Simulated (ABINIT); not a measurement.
## GaP (P6_3mc): one start, several treatments of the self-energy

Wanted: the gap of GaP (P6_3mc) under several approximations, with cost.

Method: LDA and many-body steps on it, plane waves, in ABINIT 10.8.3.

## Step 1: Starting point

The structure is hexagonal, space group P6_3mc (No. 186). Conventional cell: a = 3.842 Å, b = 3.842 Å, c = 6.333 Å, α = 90.00°, β = 90.00°, γ = 120.00°. Nearest to Ga lie 4 P at 2.36 to 2.37 Å. Nearest to P lie 4 Ga at 2.36 to 2.37 Å. Farther neighbours are not listed.

The cell and positions are those that the Materials Project relaxed with its own functionals (PBE, PBE+U or r2SCAN), kept fixed. This is not the form that GaP usually takes at ambient conditions.

## Step 2: Empty states on the mesh, 3×3×2 mesh, 150 bands

This step: ABINIT 10.8.3; DFT, LDA, plane waves, norm-conserving pseudopotentials.

The sums over transitions need many empty states on a uniform mesh; this step solves for them.

The input, run.abi:

```
acell 3*1.0 Angstrom
rprim 
  3.841718884622 -0.000000000005 0.000000000000
  -1.920859442307 3.327026148284 0.000000000000
  0.000000000000 0.000000000000 6.332932730000
ntypat 2
znucl 31 15
natom 4
typat 1 1 2 2
xred 
  0.666666666667 0.333333333333 0.500054490000
  0.333333333333 0.666666666667 0.000054490000
  0.666666666667 0.333333333333 0.873945510000
  0.333333333333 0.666666666667 0.373945510000
pp_dirpath "pseudos"
pseudos "Ga.upf, P.upf"
ecut 45
ngkpt 3 3 2
nshiftk 1
shiftk 0 0 0
kptopt 1
chksymbreak 0
iscf -2
irdden 1
istwfk *1
nband 150
nbdbuf 12
tolwfr 1e-09
nstep 60
prtvol 0
indata_prefix "in"
outdata_prefix "out"
tmpdata_prefix "tmp"
```

The run is started by

```
> OMP_NUM_THREADS=1 mpirun -n 4 abinit run.abi > log
```

Numbers of over 12 decimals in the logs are rounded to 6 here.

The program printed:

```text
.Version 10.8.3 of ABINIT. v10.8.2 released Aug 2026.

 Symmetries : space group P6_3 m c (#186); Bravais hP (primitive hexag.)
[... echo of the input left out ...]
== DATASET  1 ==================================================================
-   mpi_nproc: 4, omp_nthreads: 1 (-1 if OMP is not activated)

--- !DatasetInfo
iteration_state: {dtset: 1, }
dimensions: {natom: 4, nkpt: 6, mband: 150, nsppol: 1, nspinor: 1, nspden: 1, mpw: 7893, }
cutoff_energies: {ecut:  45.0, pawecutdg:  -1.0, }
[...]
2.36454    2.39061    2.39080    2.40121    2.40379    2.40379    2.42725    2.42725
   2.43869    2.43869    2.52875    2.53634    2.55222    2.55223    2.55562    2.55562
   2.56823    2.56825    2.56833    2.59174    2.59239    2.59258
 prteigrs : prtvol=0 or 1, do not print more k-points.

== END DATASET(S) ==============================================================
================================================================================

 -outvars: echo values of variables after computation  --------
            nband         150
             nkpt           6
          spgroup         186
 [... the other variables as echoed above ...]

 Calculation completed.
```

The job ended after 2.3 min (4 MPI ranks of Intel Xeon Platinum 8488C (Sapphire Rapids), shared host; peak memory 0.48 GiB).

Numbers from this step:

```
gap                                                           : 1.189 eV
k of the valence top                                          : 0, 0, 0
k of the conduction bottom                                    : 0, 0, 0
least direct gap                                              : 1.189 eV
k points computed                                             : 6
lowest point of the top converged band, above the valence top : 61.1824 eV
```

On this mesh the gap is 1.189 eV.

The density comes from a self-consistent run that is not shown.

## Step 3: Screening, 3×3×2 mesh, 138 bands, screening to 152.4 eV

The RPA dielectric matrix is built and inverted for each q.

This step: RPA screening on LDA, plane waves, norm-conserving pseudopotentials.

run.abi, as its differences from that of step 2:

```diff
@@ -22,10 +22,11 @@
 chksymbreak 0
-iscf -2
-irdden 1
 istwfk *1
-nband 150
-nbdbuf 12
-tolwfr 1e-09
-nstep 60
-prtvol 0
+occopt 1
+irdwfk 1
+optdriver 3
+nband 138
+ecuteps 5.6
+inclvkb 2
+awtr 1
+symchi 1
 indata_prefix "in"
```

The program printed:

```text
.Version 10.8.3 of ABINIT. v10.8.2 released Aug 2026.

 Symmetries : space group P6_3 m c (#186); Bravais hP (primitive hexag.)
[... echo of the input left out ...]
== DATASET  1 ==================================================================
-   mpi_nproc: 4, omp_nthreads: 1 (-1 if OMP is not activated)

--- !DatasetInfo
iteration_state: {dtset: 1, }
dimensions: {natom: 4, nkpt: 6, mband: 138, nsppol: 1, nspinor: 1, nspden: 1, mpw: 7893, }
cutoff_energies: {ecut:  45.0, pawecutdg:  -1.0, }
electrons: {nelect:   5.20000000E+01, charge:   0.00000000E+00, occopt:   1.00000000E+00, tsmear:   1.00000000E-02, }

 SCREENING: Calculation of the susceptibility and dielectric matrices

 Based on a program developped by R.W. Godby, V. Olevano, G. Onida, and L. Reining.
 Incorporated in ABINIT by V. Olevano, G.-M. Rignanese, and M. Torrent.
.Using double precision arithmetic ; gwpc =  8

[... cell and pseudopotentials left out ...]
--------------------------------------------------------------------------------

 ==== K-mesh for the wavefunctions ====
 Number of points in the irreducible wedge :     6
[... list of points left out ...]
 Together with 12 symmetry operations and time-reversal symmetry
 yields    18 points in the full Brillouin Zone.

 ==== Q-mesh for the screening function ====
 Number of points in the irreducible wedge :     6
[... list of points left out ...]
 Together with 12 symmetry operations and time-reversal symmetry
 yields    18 points in the full Brillouin Zone.

 setmesh: FFT mesh size selected  =    25x   25x   50
          total number of points  =        31250

 vcoul_init : cutoff-mode = AUXILIARY_FUNCTION
 q-points for optical limit:   1
     1)      0.000010    0.000020    0.000030

- screening: taking advantage of time-reversal symmetry
- Maximum band index for partially occupied states nbvw = 26
- Remaining bands to be divided among processors   nbcw = 112
- Number of bands treated by each node ~28

 Number of electrons calculated from density =   52.0000; Expected =   52.0000
 average of density, n =  0.095196
 r_s =    1.3586
 omega_plasma =   29.7622 [eV]

 calculating chi0 at frequencies [eV] :
  1    0.000000E+00    0.000000E+00
  2    0.000000E+00    2.976224E+01

--------------------------------------------------------------------------------
  q-point number  1        q = ( 0.000000, 0.000000, 0.000000) [r.l.u.]
--------------------------------------------------------------------------------
[... chi0 elements left out ...]
 For q-point:  0.000010 0.000020 0.000030
  dielectric constant =  21.6333
  dielectric constant without local fields =  23.6218

  Average fulfillment of the sum rule on Im[epsilon] for q-point    1 :     38.22  [%]
[... wings left out ...]
  q-point number  2        q = ( 0.333333, 0.000000, 0.000000) [r.l.u.]
--------------------------------------------------------------------------------
[... chi0 elements left out ...]
  Average fulfillment of the sum rule on Im[epsilon] for q-point    2 :     40.45  [%]

 [... 4 further q-points ...]
```

Wall time 77 s (4 MPI ranks); peak memory 1.2 GiB; 5.1 min of CPU time.

This step gave:

* ε∞ with local fields, on this mesh, along the program's q direction: 21.63
* the same without local fields: 23.62
* plasma frequency: 29.76 eV
* plane waves in the screening matrix: 337

Local fields lower ε∞ by 8 %. On a Γ-centred mesh this coarse the value itself is usually too large, while a short band sum pulls it down.

## Step 4: G0W0, Godby-Needs plasmon pole

The self-energy is evaluated for the states that the input lists, and the levels follow from it, in one-shot runs by the linearised quasiparticle equation.

This step: G0W0 on LDA, plane waves, norm-conserving pseudopotentials.

run.abi, as its differences from that of step 3:

```diff
@@ -25,8 +25,15 @@
 irdwfk 1
-optdriver 3
+optdriver 4
 nband 138
+gwcalctyp 0
+ecutsigx 45
+symsigma 1
+nkptgw 1
+kptgw 
+  0.0000000000 0.0000000000 0.0000000000
+bdgw 
+  25 28
 ecuteps 5.6
-inclvkb 2
-awtr 1
-symchi 1
+irdscr 1
+ppmodel 1
 indata_prefix "in"
```

The program printed:

```text
.Version 10.8.3 of ABINIT. v10.8.2 released Aug 2026.

 Symmetries : space group P6_3 m c (#186); Bravais hP (primitive hexag.)
[... echo of the input left out ...]
== DATASET  1 ==================================================================
-   mpi_nproc: 4, omp_nthreads: 1 (-1 if OMP is not activated)

--- !DatasetInfo
iteration_state: {dtset: 1, }
dimensions: {natom: 4, nkpt: 6, mband: 138, nsppol: 1, nspinor: 1, nspden: 1, mpw: 7893, }
cutoff_energies: {ecut:  45.0, pawecutdg:  -1.0, }
electrons: {nelect:   5.20000000E+01, charge:   0.00000000E+00, occopt:   1.00000000E+00, tsmear:   1.00000000E-02, }

 SIGMA: Calculation of the GW corrections

 Based on a program developped by R.W. Godby, V. Olevano, G. Onida, and L. Reining.
 Incorporated in ABINIT by V. Olevano, G.-M. Rignanese, and M. Torrent.
.Using double precision arithmetic ; gwpc =  8

[... cell and pseudopotentials left out ...]
--------------------------------------------------------------------------------

 ==== K-mesh for the wavefunctions ====
 Number of points in the irreducible wedge :     6
[... list of points left out ...]
 Together with 12 symmetry operations and time-reversal symmetry
 yields    18 points in the full Brillouin Zone.

 ==== Q-mesh for screening function ====
 Number of points in the irreducible wedge :     6
[... list of points left out ...]
 Together with 12 symmetry operations and time-reversal symmetry
 yields    18 points in the full Brillouin Zone.

 vcoul_init : cutoff-mode = AUXILIARY_FUNCTION
 q-points for optical limit:   1
     1)      0.000010    0.000020    0.000030
 setmesh: FFT mesh size selected  =    45x   45x   80
          total number of points  =       162000

 Number of electrons calculated from density =   52.0000; Expected =   52.0000
 average of density, n =  0.095196
 r_s =    1.3586
 omega_plasma =   29.7622 [eV]

 === KS Band Gaps ===
  >>>> For spin  1
   Minimum direct gap =   1.1884 [eV], located at k-point      :   0.0000  0.0000  0.0000
   Fundamental gap    =   1.1884 [eV], Top of valence bands at :   0.0000  0.0000  0.0000
                                       Bottom of conduction at :   0.0000  0.0000  0.0000
 SIGMA fundamental parameters:
 PLASMON POLE MODEL  1
 number of plane-waves for SigmaX                 7825
 number of plane-waves for SigmaC and W            337
 number of plane-waves for wavefunctions          7825
 number of bands                                   138
 number of independent spin polarizations            1
 number of spinorial components                      1
 number of k-points in IBZ                           6
 number of q-points in IBZ                           6
 number of symmetry operations                      12
 number of k-points in BZ                           18
 number of q-points in BZ                           18
 number of frequencies for dSigma/dE                 9
 frequency step for dSigma/dE [eV]                0.25
 number of omega for Sigma on real axis              0
 max omega for Sigma on real axis  [eV]           0.00
 zcut for avoiding poles [eV]                     0.10

 EPSILON^-1 parameters (SCR file):
 dimension of the eps^-1 matrix on file            337
 dimension of the eps^-1 matrix used               337
 number of plane-waves for wavefunctions          7825
 number of bands                                   138
 number of q-points in IBZ                           6
 number of frequencies                               2
 number of real frequencies                          1
 number of imag frequencies                          1

 matrix elements of self-energy operator (all in [eV])

 Perturbative Calculation

--- !SelfEnergy_ee
iteration_state: {dtset: 1, }
kpoint     : [   0.000,    0.000,    0.000, ]
spin       : 1
KS_gap     :    1.188
QP_gap     :    2.199
Delta_QP_KS:    1.010
data: !SigmaeeData |
     Band     E0 <VxcDFT>   SigX SigC(E0)      Z dSigC/dE  Sig(E)    E-E0       E
       25   5.178 -13.249 -15.208   1.462   0.782  -0.279 -13.637  -0.388   4.790
       26   5.178 -13.249 -15.208   1.462   0.782  -0.279 -13.637  -0.388   4.790
       27   6.366 -12.238  -7.446  -4.012   0.797  -0.254 -11.616   0.622   6.988
       28   6.783 -13.132  -8.164  -4.090   0.790  -0.266 -12.439   0.693   7.476

== END DATASET(S) ==============================================================
================================================================================

 -outvars: echo values of variables after computation  --------
           etotal      0.0000000000E+00
            nband         138
             nkpt           6
          spgroup         186
 [... the other variables as echoed above ...]

 Calculation completed.
```

Run time: 16 s. Hardware: 4 MPI ranks; peak memory 1.1 GiB.

Numbers from this step:

| Property | Result |
| --- | --- |
| G0W0 gap on the points computed | 2.198 eV |
| starting gap on the mesh | 1.189 eV |
| k of the valence top | 0, 0, 0 |
| k of the conduction bottom | 0, 0, 0 |
| Z at the valence top | 0.782 |
| Z at the conduction bottom | 0.797 |
| least direct G0W0 gap on the computed points | 2.198 eV |

The gap on the mesh goes from 1.19 eV to 2.20 eV, a correction of +1.01 eV.

## Step 5: G0W0, Hybertsen-Louie plasmon pole

run.abi, as its differences from that of step 4:

```diff
@@ -37,3 +37,3 @@
 irdscr 1
-ppmodel 1
+ppmodel 2
 indata_prefix "in"
```

The program printed:

```text
.Version 10.8.3 of ABINIT. v10.8.2 released Aug 2026.

 Symmetries : space group P6_3 m c (#186); Bravais hP (primitive hexag.)
[... echo of the input left out ...]
== DATASET  1 ==================================================================
-   mpi_nproc: 4, omp_nthreads: 1 (-1 if OMP is not activated)

--- !DatasetInfo
iteration_state: {dtset: 1, }
dimensions: {natom: 4, nkpt: 6, mband: 138, nsppol: 1, nspinor: 1, nspden: 1, mpw: 7893, }
cutoff_energies: {ecut:  45.0, pawecutdg:  -1.0, }
electrons: {nelect:   5.20000000E+01, charge:   0.00000000E+00, occopt:   1.00000000E+00, tsmear:   1.00000000E-02, }

 SIGMA: Calculation of the GW corrections

 Based on a program developped by R.W. Godby, V. Olevano, G. Onida, and L. Reining.
 Incorporated in ABINIT by V. Olevano, G.-M. Rignanese, and M. Torrent.
.Using double precision arithmetic ; gwpc =  8

[... cell and pseudopotentials left out ...]
--------------------------------------------------------------------------------

 ==== K-mesh for the wavefunctions ====
 Number of points in the irreducible wedge :     6
[... list of points left out ...]
 Together with 12 symmetry operations and time-reversal symmetry
 yields    18 points in the full Brillouin Zone.

 ==== Q-mesh for screening function ====
 Number of points in the irreducible wedge :     6
[... list of points left out ...]
 Together with 12 symmetry operations and time-reversal symmetry
 yields    18 points in the full Brillouin Zone.

 vcoul_init : cutoff-mode = AUXILIARY_FUNCTION
 q-points for optical limit:   1
     1)      0.000010    0.000020    0.000030
 setmesh: FFT mesh size selected  =    45x   45x   80
          total number of points  =       162000

 Number of electrons calculated from density =   52.0000; Expected =   52.0000
[...]
number of k-points in IBZ                           6
 number of q-points in IBZ                           6
 number of symmetry operations                      12
 number of k-points in BZ                           18
 number of q-points in BZ                           18
 number of frequencies for dSigma/dE                 9
 frequency step for dSigma/dE [eV]                0.25
 number of omega for Sigma on real axis              0
 max omega for Sigma on real axis  [eV]           0.00
 zcut for avoiding poles [eV]                     0.10

 EPSILON^-1 parameters (SCR file):
 dimension of the eps^-1 matrix on file            337
 dimension of the eps^-1 matrix used               337
 number of plane-waves for wavefunctions          7825
 number of bands                                   138
 number of q-points in IBZ                           6
 number of frequencies                               2
 number of real frequencies                          1
 number of imag frequencies                          1

 matrix elements of self-energy operator (all in [eV])

 Perturbative Calculation

--- !SelfEnergy_ee
iteration_state: {dtset: 1, }
kpoint     : [   0.000,    0.000,    0.000, ]
spin       : 1
KS_gap     :    1.188
QP_gap     :    2.190
Delta_QP_KS:    1.002
data: !SigmaeeData |
     Band     E0 <VxcDFT>   SigX SigC(E0)      Z dSigC/dE  Sig(E)    E-E0       E
       25   5.178 -13.249 -15.208   0.981   0.855  -0.170 -14.085  -0.835   4.342
       26   5.178 -13.249 -15.208   0.981   0.855  -0.170 -14.085  -0.835   4.342
       27   6.366 -12.238  -7.446  -4.598   0.857  -0.166 -12.072   0.166   6.533
       28   6.783 -13.132  -8.164  -4.637   0.859  -0.164 -12.848   0.284   7.067

== END DATASET(S) ==============================================================
================================================================================

 -outvars: echo values of variables after computation  --------
           etotal      0.0000000000E+00
            nband         138
             nkpt           6
          spgroup         186
 [... the other variables as echoed above ...]

 Calculation completed.
```

The job ended after 18 s (4 MPI ranks; peak memory 1 GiB).

Numbers from this step:

```
G0W0 gap on the points computed              : 2.191 eV
starting gap on the mesh                     : 1.189 eV
k of the valence top                         : 0, 0, 0
k of the conduction bottom                   : 0, 0, 0
Z at the valence top                         : 0.855
Z at the conduction bottom                   : 0.857
least direct G0W0 gap on the computed points : 2.191 eV
```

Against G0W0 in ABINIT (3×3×2 mesh, 138 bands, screening to 152.4 eV, Godby-Needs plasmon pole), the gap moves by −0.007 eV.

## Step 6: G0W0, von der Linden-Horsch plasmon pole

run.abi, as its differences from that of step 5:

```diff
@@ -37,3 +37,3 @@
 irdscr 1
-ppmodel 2
+ppmodel 3
 indata_prefix "in"
```

The program printed:

```text
.Version 10.8.3 of ABINIT. v10.8.2 released Aug 2026.

 Symmetries : space group P6_3 m c (#186); Bravais hP (primitive hexag.)
[... echo of the input left out ...]
== DATASET  1 ==================================================================
-   mpi_nproc: 4, omp_nthreads: 1 (-1 if OMP is not activated)

--- !DatasetInfo
iteration_state: {dtset: 1, }
dimensions: {natom: 4, nkpt: 6, mband: 138, nsppol: 1, nspinor: 1, nspden: 1, mpw: 7893, }
cutoff_energies: {ecut:  45.0, pawecutdg:  -1.0, }
[...]
26   5.178 -13.249 -15.208   0.976   0.844  -0.185 -14.079  -0.829   4.349
       27   6.366 -12.238  -7.446  -4.475   0.860  -0.163 -11.965   0.273   6.639
       28   6.783 -13.132  -8.164  -4.589   0.853  -0.172 -12.809   0.323   7.106

== END DATASET(S) ==============================================================
================================================================================

 -outvars: echo values of variables after computation  --------
           etotal      0.0000000000E+00
            nband         138
             nkpt           6
          spgroup         186
 [... the other variables as echoed above ...]

 Calculation completed.
```

Wall time 14 s (4 MPI ranks); peak memory 0.95 GiB; 54 s of CPU time.

Numbers from this step:

- G0W0 gap on the points computed: 2.29 eV
- starting gap on the mesh: 1.189 eV
- k of the valence top: 0, 0, 0
- k of the conduction bottom: 0, 0, 0
- least direct G0W0 gap on the computed points: 2.29 eV

Against G0W0 in ABINIT (3×3×2 mesh, 138 bands, screening to 152.4 eV, Godby-Needs plasmon pole), the gap moves by +0.092 eV.

(Continued in part 2 of 2.)

[Paths, hosts, dates, memory and timing lines, banners, echoed tables and standing remarks are left out of the program output.]

[Logs are printed without paths, hosts, clocks, repeated set-up lines and the standing remarks that a program may print on its own settings, such as how far it seeks lower states.]

[Runs of the session that timed out or met a known fault of the program may be left out.]

[Hosts, paths, dates, database ids (printed as entryN), source tags and the programs' standing remarks are cut or masked in the printed files.]

[G0W0 gaps are taken among the corrected bands and points alone; a level outside them can change the order at an edge.]

[Where the unnamed code stands beside ABINIT at settings called matched, ABINIT's density can come from a denser mesh and the files from another edition; pairs whose starting gaps differed by over 0.03 eV were left out, so agreement reads better than it is.]
